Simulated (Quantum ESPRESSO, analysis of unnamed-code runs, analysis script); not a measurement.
# How much does a low cutoff cost O_i in Al2O3 (R-3c)? (Quantum ESPRESSO)

Aim: the levels and formation energies of O_i in Al2O3 (R-3c), first at a low plane-wave cutoff, which gives cheap structures, then at a higher one. The model is a cell of 80 host atoms with 1 O put in.

Calculated with Quantum ESPRESSO 7.5; two cutoffs on one cell.

## 1. Starting point

The cell holds 81 atoms: 32 Al and 49 O. Cell: a = 10.292 Å, b = 10.292 Å, c = 10.292 Å, α = 55.4°, β = 55.4°, γ = 55.4°. It derives from Al2O3 (space group R-3c). Nearest the centre at fractional (0.495, 0.496, 0.009): O81 at 0.00 Å, Al63 at 1.93 Å, Al12 at 1.93 Å, O47 at 1.93 Å, O10 at 1.93 Å, O59 at 1.99 Å, O28 at 1.99 Å, O75 at 2.04 Å.

Coordinates:

```
CELL_PARAMETERS angstrom
4.77998 2.75972 8.68628
-4.77998 2.75972 8.68628
0.00000 -5.51945 8.68628
ATOMIC_POSITIONS crystal
Al 0.32393 0.32393 0.32393
Al 0.42607 0.42607 0.42607
Al 0.07393 0.07393 0.07393
Al 0.17607 0.17607 0.17607
O 0.22218 0.02782 0.37500
O 0.47218 0.12500 0.27782
O 0.02782 0.37500 0.22218
O 0.37500 0.22218 0.02782
O 0.12500 0.27782 0.47218
O 0.27782 0.47218 0.12500
Al 0.32393 0.32393 0.82393
Al 0.42607 0.42607 0.92607
Al 0.07393 0.07393 0.57393
Al 0.17607 0.17607 0.67607
O 0.22218 0.02782 0.87500
O 0.47218 0.12500 0.77782
O 0.02782 0.37500 0.72218
O 0.37500 0.22218 0.52782
O 0.12500 0.27782 0.97218
O 0.27782 0.47218 0.62500
Al 0.32393 0.82393 0.32393
Al 0.42607 0.92607 0.42607
Al 0.07393 0.57393 0.07393
Al 0.17607 0.67607 0.17607
O 0.22218 0.52782 0.37500
O 0.47218 0.62500 0.27782
O 0.02782 0.87500 0.22218
O 0.37500 0.72218 0.02782
O 0.12500 0.77782 0.47218
O 0.27782 0.97218 0.12500
Al 0.32393 0.82393 0.82393
Al 0.42607 0.92607 0.92607
Al 0.07393 0.57393 0.57393
Al 0.17607 0.67607 0.67607
O 0.22218 0.52782 0.87500
O 0.47218 0.62500 0.77782
O 0.02782 0.87500 0.72218
O 0.37500 0.72218 0.52782
O 0.12500 0.77782 0.97218
O 0.27782 0.97218 0.62500
Al 0.82393 0.32393 0.32393
Al 0.92607 0.42607 0.42607
Al 0.57393 0.07393 0.07393
Al 0.67607 0.17607 0.17607
O 0.72218 0.02782 0.37500
O 0.97218 0.12500 0.27782
O 0.52782 0.37500 0.22218
O 0.87500 0.22218 0.02782
O 0.62500 0.27782 0.47218
O 0.77782 0.47218 0.12500
Al 0.82393 0.32393 0.82393
Al 0.92607 0.42607 0.92607
Al 0.57393 0.07393 0.57393
Al 0.67607 0.17607 0.67607
O 0.72218 0.02782 0.87500
O 0.97218 0.12500 0.77782
O 0.52782 0.37500 0.72218
O 0.87500 0.22218 0.52782
O 0.62500 0.27782 0.97218
O 0.77782 0.47218 0.62500
Al 0.82393 0.82393 0.32393
Al 0.92607 0.92607 0.42607
Al 0.57393 0.57393 0.07393
Al 0.67607 0.67607 0.17607
O 0.72218 0.52782 0.37500
O 0.97218 0.62500 0.27782
O 0.52782 0.87500 0.22218
O 0.87500 0.72218 0.02782
O 0.62500 0.77782 0.47218
O 0.77782 0.97218 0.12500
Al 0.82393 0.82393 0.82393
Al 0.92607 0.92607 0.92607
Al 0.57393 0.57393 0.57393
Al 0.67607 0.67607 0.67607
O 0.72218 0.52782 0.87500
O 0.97218 0.62500 0.77782
O 0.52782 0.87500 0.72218
O 0.87500 0.72218 0.52782
O 0.62500 0.77782 0.97218
O 0.77782 0.97218 0.62500
O 0.49484 0.49593 0.00924
```

Known beforehand: the electronic dielectric constant, (3.30, 3.30, 3.26) along x, y and z, and the static one, (9.71, 9.71, 11.85) along x, y and z, from a response run on this crystal (DFPT, PBEsol, ph.x of Quantum ESPRESSO) at that run's own cell.

The cell's shortest repeat is 9.6 Å.

## 2. The charge states at 27 Ry

Each charge needs its own total energy at its own relaxed structure. The first state starts from small random displacements of the atoms near the defect, and the others from the structure of a charge already relaxed. A uniform background keeps charged cells neutral.

Method: Quantum ESPRESSO plane-wave DFT, PBEsol, GBRV 1.5 PBEsol potentials. One state in full; the table below says how the others differ.

Contents of pw.in:

```
&CONTROL
  calculation = 'relax'
  prefix = 'pwscf'
  outdir = './tmp'
  pseudo_dir = './pseudo'
  tprnfor = .true.
  disk_io = 'low'
  nstep = 70
  forc_conv_thr = 0.0019
  etot_conv_thr = 0.0001
/
&SYSTEM
  ibrav = 0
  nat = 81
  ntyp = 2
  ecutwfc = 27
  ecutrho = 216
  nbnd = 200
  occupations = 'smearing'
  smearing = 'fd'
  degauss = 0.00073499
  tot_charge = -2
  nosym = .true.
/
&ELECTRONS
  conv_thr = 8d-08
  electron_maxstep = 100
  mixing_beta = 0.5
/
&IONS
  ion_dynamics = 'bfgs'
/
ATOMIC_SPECIES
Al    26.9815 al_pbesol_v1.uspp.F.UPF
O     15.9990 o_pbesol_v1.2.uspp.F.UPF
CELL_PARAMETERS angstrom
   4.7799813494    2.7597235716    8.6862846280
  -4.7799813494    2.7597235716    8.6862846280
   0.0000000000   -5.5194471434    8.6862846280
ATOMIC_POSITIONS crystal
Al     0.3281501404    0.3236614030    0.3251691859
Al     0.4260658102    0.4260658102    0.4260658102
[... 7 atom lines left out ...]
O      0.2771636319    0.4667156028    0.1296463843
[... 1 atom line left out ...]
Al     0.4294001277    0.4234330427    0.9296287275
[... 11 atom lines left out ...]
Al     0.1729117883    0.6822145289    0.1752578297
[... 3 atom lines left out ...]
O      0.3788507303    0.7251144401    0.0224885526
[... 7 atom lines left out ...]
O      0.4742976504    0.6187278621    0.7795031700
[... 7 atom lines left out ...]
Al     0.6814071998    0.1715639429    0.1740465389
[... 2 atom lines left out ...]
O      0.5220364094    0.3764723124    0.2265404803
[... 11 atom lines left out ...]
O      0.6213874491    0.2747902220    0.9741749686
[... 3 atom lines left out ...]
Al     0.5707091507    0.5784177604    0.0763895625
[... 11 atom lines left out ...]
O      0.7271140141    0.5231769927    0.8728984114
[... 5 atom lines left out ...]
O      0.4950552484    0.5007060115    0.0091518090
K_POINTS crystal
1
0.25 0.25 0.25 1.0
```

Contents of pp_potential.in:

```
&INPUTPP
  prefix = 'pwscf'
  outdir = './tmp'
  filplot = 'potential.dat'
  plot_num = 11
/
&PLOT
  nfile = 1
  filepp(1) = 'potential.dat'
  iflag = 3
  output_format = 6
  fileout = 'potential.cube'
/
```

Run with:

```console
OMP_NUM_THREADS=1 mpirun -n 4 pw.x -in pw.in > pw.out
OMP_NUM_THREADS=1 mpirun -n 4 pp.x -in pp_potential.in > pp_potential.out
```

The log of the run:

```text
[shortened: banners, details of potentials and solvers, and blank lines are left out]
     one sub-group per band group will be used
     scalapack distributed-memory algorithm (size of sub-group:  2*  2 procs)
     bravais-lattice index     =            0
     lattice parameter (alat)  =      19.4482  a.u.
     unit-cell volume          =    4639.5269 (a.u.)^3
     number of atoms/cell      =           81
     number of atomic types    =            2
     number of electrons       =       392.00
     number of Kohn-Sham states=          200
     kinetic-energy cutoff     =      27.0000  Ry
     charge density cutoff     =     216.0000  Ry
     scf convergence threshold =      8.0E-08
     mixing beta               =       0.5000
     number of iterations used =            8  plain     mixing
     energy convergence thresh.=      1.0E-04
     force convergence thresh. =      1.9E-03
     Exchange-correlation= SLA  PW   PSX  PSC
                           (   1   4  10   8   0   0   0)
[...]
total energy              =   -1800.20812983 Ry
     estimated scf accuracy    <          3.2E-09 Ry
     iteration #  6     ecut=    27.00 Ry     beta= 0.50
[...]
k = 0.0000 0.0000 0.2962 ( 10941 PWs)   bands (ev):
   -11.5801 -11.0606 -10.6364 -10.6253 -10.5678 -10.5341 -10.5077 -10.4384
[...]
the Fermi energy is     9.4617 ev
!    total energy              =   -1800.20812983 Ry
     estimated scf accuracy    <          1.3E-10 Ry
[...]
convergence has been achieved in   6 iterations
     Forces acting on atoms (cartesian axes, Ry/au):
     atom    1 type  1   force =    -0.00082579   -0.00026990    0.00018498
[...]
Total force =     0.004867     Total SCF correction =     0.000026
[...]
bfgs converged in  55 scf cycles and  54 bfgs steps
[...]
End of BFGS Geometry Optimization
     Final energy             =   -1800.2081298292 Ry
[...]
ATOMIC_POSITIONS (crystal)
Al               0.3211761169        0.3306286774        0.3034453931
[...]
JOB DONE.
```

The job ended after 30 min (4 MPI ranks of Arm Neoverse V2, shared host; peak memory 1.5 GiB; 2 h of CPU time).

The runs, on 4 MPI ranks of Arm Neoverse V2, shared host:

```csv
charge,moment held (μB),k-points,occupations,outcome,force calls,largest force component (eV/Å),time
−2,no spin,"one point at (¼, ¼, ¼)",fixed,not converged,-,-,5.1 min
−2,no spin,"one point at (¼, ¼, ¼)",0.01 eV wide,converged,55,0.026,30 min
0,no spin,"one point at (¼, ¼, ¼)",fixed,converged,21,0.026,13 min
−1,1,"one point at (¼, ¼, ¼)",fixed,converged,13,0.026,17 min
+1,1,"one point at (¼, ¼, ¼)",fixed,converged,12,0.030,16 min
```

## 3. The charge states at 40 Ry

Each charge needs its own total energy at its own relaxed structure. These runs start from structures relaxed at a lower cutoff in the same cell. A uniform background keeps charged cells neutral.

Method: Quantum ESPRESSO plane-wave DFT, PBEsol, GBRV 1.5 PBEsol potentials. One state in full; the table below says how the others differ.

Contents of pw.in:

```
&CONTROL
  calculation = 'relax'
  prefix = 'pwscf'
  outdir = './tmp'
  pseudo_dir = './pseudo'
  tprnfor = .true.
  disk_io = 'low'
  nstep = 70
  forc_conv_thr = 0.00097
  etot_conv_thr = 0.0001
/
&SYSTEM
  ibrav = 0
  nat = 81
  ntyp = 2
  ecutwfc = 40
  ecutrho = 324
  nbnd = 200
  occupations = 'smearing'
  smearing = 'fd'
  degauss = 0.00073499
  tot_charge = -2
  nosym = .true.
/
&ELECTRONS
  conv_thr = 8d-08
  electron_maxstep = 100
  mixing_beta = 0.5
/
&IONS
  ion_dynamics = 'bfgs'
/
ATOMIC_SPECIES
Al    26.9815 al_pbesol_v1.uspp.F.UPF
O     15.9990 o_pbesol_v1.2.uspp.F.UPF
CELL_PARAMETERS angstrom
   4.7799813494    2.7597235716    8.6862846280
  -4.7799813494    2.7597235716    8.6862846280
   0.0000000000   -5.5194471434    8.6862846280
ATOMIC_POSITIONS crystal
Al     0.3211761169    0.3306286774    0.3034453931
Al     0.4271462796    0.4220507433    0.4263497382
[... 7 atom lines left out ...]
O      0.2453000077    0.3711822708    0.1511993474
[... 1 atom line left out ...]
Al     0.4224094922    0.4329864281    0.9432936701
[... 11 atom lines left out ...]
Al     0.1895339872    0.6834746572    0.1680141953
[... 3 atom lines left out ...]
O      0.3713724158    0.7611130309    0.0169444430
[... 7 atom lines left out ...]
O      0.4733671941    0.6323051972    0.7715653551
[... 7 atom lines left out ...]
Al     0.6834358674    0.1702900514    0.1783021669
[... 2 atom lines left out ...]
O      0.5583623899    0.3513713079    0.2408671853
[... 11 atom lines left out ...]
O      0.6313790244    0.2725297890    0.9722754263
[... 3 atom lines left out ...]
Al     0.5507866615    0.5644977722    0.0764223070
[... 11 atom lines left out ...]
O      0.7187421430    0.5298137355    0.8745778838
[... 5 atom lines left out ...]
O      0.3813572856    0.5086586622    0.0958421596
K_POINTS crystal
1
0.25 0.25 0.25 1.0
```

pp_potential.in is that of step 2.

The log of the run:

```text
[shortened: banners, details of potentials and solvers, and blank lines are left out]
[banner, memory and clock lines left out]
     one sub-group per band group will be used
     bravais-lattice index     =            0
     lattice parameter (alat)  =      19.4482  a.u.
     unit-cell volume          =    4639.5269 (a.u.)^3
     number of atoms/cell      =           81
     number of atomic types    =            2
     number of electrons       =       392.00
     number of Kohn-Sham states=          200
     kinetic-energy cutoff     =      40.0000  Ry
     charge density cutoff     =     324.0000  Ry
     scf convergence threshold =      8.0E-08
     mixing beta               =       0.5000
     number of iterations used =            8  plain     mixing
     energy convergence thresh.=      1.0E-04
     force convergence thresh. =      9.7E-04
     Exchange-correlation= SLA  PW   PSX  PSC
                           (   1   4  10   8   0   0   0)
[...]
energy             new  =   -1801.5513053387 Ry
     new trust radius        =       0.0030071481 bohr
[...]
ATOMIC_POSITIONS (crystal)
Al               0.3211199191        0.3306711373        0.3034691573
[...]
Self-consistent Calculation
[...]
k = 0.0000 0.0000 0.2962 ( 19818 PWs)   bands (ev):
   -11.5348 -11.0126 -10.5853 -10.5764 -10.5163 -10.4831 -10.4556 -10.3873
[...]
the Fermi energy is     9.4727 ev
!    total energy              =   -1801.55146016 Ry
[...]
convergence has been achieved in   6 iterations
     Forces acting on atoms (cartesian axes, Ry/au):
     atom    1 type  1   force =    -0.00044660   -0.00021696    0.00032020
[...]
Total force =     0.003643     Total SCF correction =     0.000029
[...]
bfgs converged in   3 scf cycles and   2 bfgs steps
[...]
End of BFGS Geometry Optimization
     Final energy             =   -1801.5514601614 Ry
[...]
ATOMIC_POSITIONS (crystal)
Al               0.3210110544        0.3307504873        0.3035229676
```

Wall time 2.8 min (4 MPI ranks); peak memory 1.9 GiB.

The runs, on 4 MPI ranks of Arm Neoverse V2, shared host:

```csv
charge,moment held (μB),k-points,occupations,outcome,force calls,largest force component (eV/Å),time
−2,no spin,"one point at (¼, ¼, ¼)",0.01 eV wide,converged,3,0.024,2.8 min
0,no spin,"one point at (¼, ¼, ¼)",fixed,converged,3,0.019,3 min
−1,1,"one point at (¼, ¼, ¼)",fixed,converged,5,0.022,9.3 min
+1,1,"one point at (¼, ¼, ¼)",fixed,converged,4,0.011,8.6 min
```

## 4. Corrections

A charged cell interacts with its periodic copies and the background. The energy of a point charge, screened by the host's static dielectric constant, removes the leading part. The potential at far atoms (Gaussian weight of 0.7 Å), less the host's and less the model's, gives a shift, which enters times the charge. Each cutoff has its own host run, band edges and elemental references.

The cutoff of 27 Ry, by state, in eV:

```csv
charge,moment (μB),"energy over the host, electrons at the valence top",point-charge term,shift at far sites,its spread,correction
−2,0,-426.820,0.908,0.237,0.217,0.434
0,0,-432.550,0.000,0.113,0.056,0.000
−1,1,-429.226,0.227,0.154,0.105,0.073
+1,1,-433.209,0.227,0.063,0.089,0.290
```

The cutoff of 40 Ry, by state, in eV:

```csv
charge,moment (μB),"energy over the host, electrons at the valence top",point-charge term,shift at far sites,its spread,correction
−2,0,-427.176,0.908,0.238,0.217,0.432
0,0,-432.920,0.000,0.116,0.056,0.000
−1,1,-429.603,0.227,0.154,0.106,0.073
+1,1,-433.565,0.227,0.064,0.090,0.291
```

## 5. Side by side

Gap and levels in eV, each from its own valence top; in brackets without the correction:

```csv
cutoff,gap,(+1/0),(0/−1),(−1/−2)
27 Ry,5.941,0.368 (0.659),3.396 (3.324),2.767 (2.406)
40 Ry,5.988,0.354 (0.645),3.391 (3.317),2.785 (2.427)
```

Formation energies in eV, Fermi level at the valence top, the exchanged atoms taken from or given to their elements:

```csv
charge,27 Ry,40 Ry,difference
+1,3.139,3.176,0.037
0,3.507,3.530,0.023
−1,6.904,6.920,0.016
−2,9.671,9.705,0.034
```

## 6. Results

```json
{
  "difference in the gap": "0.047 eV",
  "largest difference in a level": "0.018 eV",
  "largest difference in a formation energy": "0.037 eV"
}
```

**Reading.** The corrected levels differ by at most 0.018 eV, at (−1/−2), the gaps by 0.047 eV and the formation energies by 0.037 eV. The cutoff of 27 Ry gives (+1/0) at 0.37 and (0/−2) at 3.08 eV above the valence top, in a gap of 5.94 eV (charges −2 to +1 were run). The cutoff of 40 Ry gives (+1/0) at 0.35 and (0/−2) at 3.09 eV above the valence top, in a gap of 5.99 eV (charges −2 to +1 were run). From the first structures the second relaxations gained at most 0.003 eV. The remarks that follow take the numbers of the cutoff of 40 Ry. The step into charge −1 lies higher than the step out of it, so by these energies that charge is never the lowest (negative-U order). The largest move off an ideal site is 1.1 Å at charge −1 and 1.2 Å at 0; each charge was relaxed from one start, so a lower structure may have been missed. The added atom ends up to 1.2 Å from its starting site, where the model charge stands; other sites weren't tried, so a charge may sit in a place that isn't its lowest. The potential shift scatters over the far sites; times the charge that is up to 0.43 eV, a measure of how far the corrections hold. Under O-rich conditions the lowest formation energy of the charges run is negative for Fermi levels from 4.85 to 5.99 eV. The elemental reference is the O2 molecule, taken at 0 K, with no correction of the binding and no zero-point energy. Core time for the states listed: 5.4 h with the cutoff of 27 Ry, the first from displaced ideal sites and the others chained to it, 1.6 h with the cutoff of 40 Ry from relaxed ones, on shared hosts. Two cutoffs alone don't show that the higher one is converged. Limits: one k-point off the zone centre stands for the whole zone; PBEsol makes the gap too small and tends to spread out bound carriers.

[Logs are printed without paths, hosts, clocks, repeated set-up lines and the standing remarks that a program may print on its own settings, such as how far it seeks lower states.]

[Hosts, paths, dates, database ids (printed as entryN), source tags and the programs' standing remarks are cut or masked in the printed files.]

[Where a table of states has a column of steps, it counts the stored structures, which are thinned; the runs took as many ionic steps or more.]

[For some hosts the program warned that the k-mesh of the response run may be too coarse for force constants and the static dielectric constant; such warnings are not shown here.]
